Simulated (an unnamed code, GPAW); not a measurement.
GaN (F-43m):

```xyz
2
Lattice="0.0000 2.2535 2.2535 2.2535 0.0000 2.2535 2.2535 2.2535 0.0000" Properties=species:S:1:pos:R:3 pbc="T T T"
Ga    0.0000    0.0000    0.0000
N     1.1268    1.1268    1.1268
```

Q: How large are the leading components of χ(2) far below the gap, by density functional theory with PBE, without spin-orbit coupling?

A: By program:

```csv
component,"GPAW, PBE, without local fields, mesh 12×12×12 (pm/V)","unnamed code, PBE, with local fields (pm/V)"
xyz,23.1,11.5
```

Sizes are given without sign. The space group F-43m has no centre of inversion. The columns differ in physics, since local fields as a rule lower χ(2), and sums over mesh points converge slowly, so differences of tens of per cent are common.

Measured cost of this study's runs, whether or not they are used above (PBE, GaN, 2 atoms), on shared hosts:

| program | run | k-mesh | cutoff | hardware | wall time |
| --- | --- | --- | --- | --- | --- |
| unnamed code | SCF and bands | 9×9×9 | 420 eV | 4 threads of Intel Xeon Platinum 8488C (Sapphire Rapids) | 0.57 s |
| unnamed code | dielectric response | 9×9×9 | 420 eV | 4 threads of Intel Xeon Platinum 8488C (Sapphire Rapids) | 32 s |

Each time is that of one step. Some steps read the files of earlier runs, which need not all be listed here.

[Logs are printed without paths, hosts, clocks, repeated set-up lines and the standing remarks that a program may print on its own settings, such as how far it seeks lower states.]
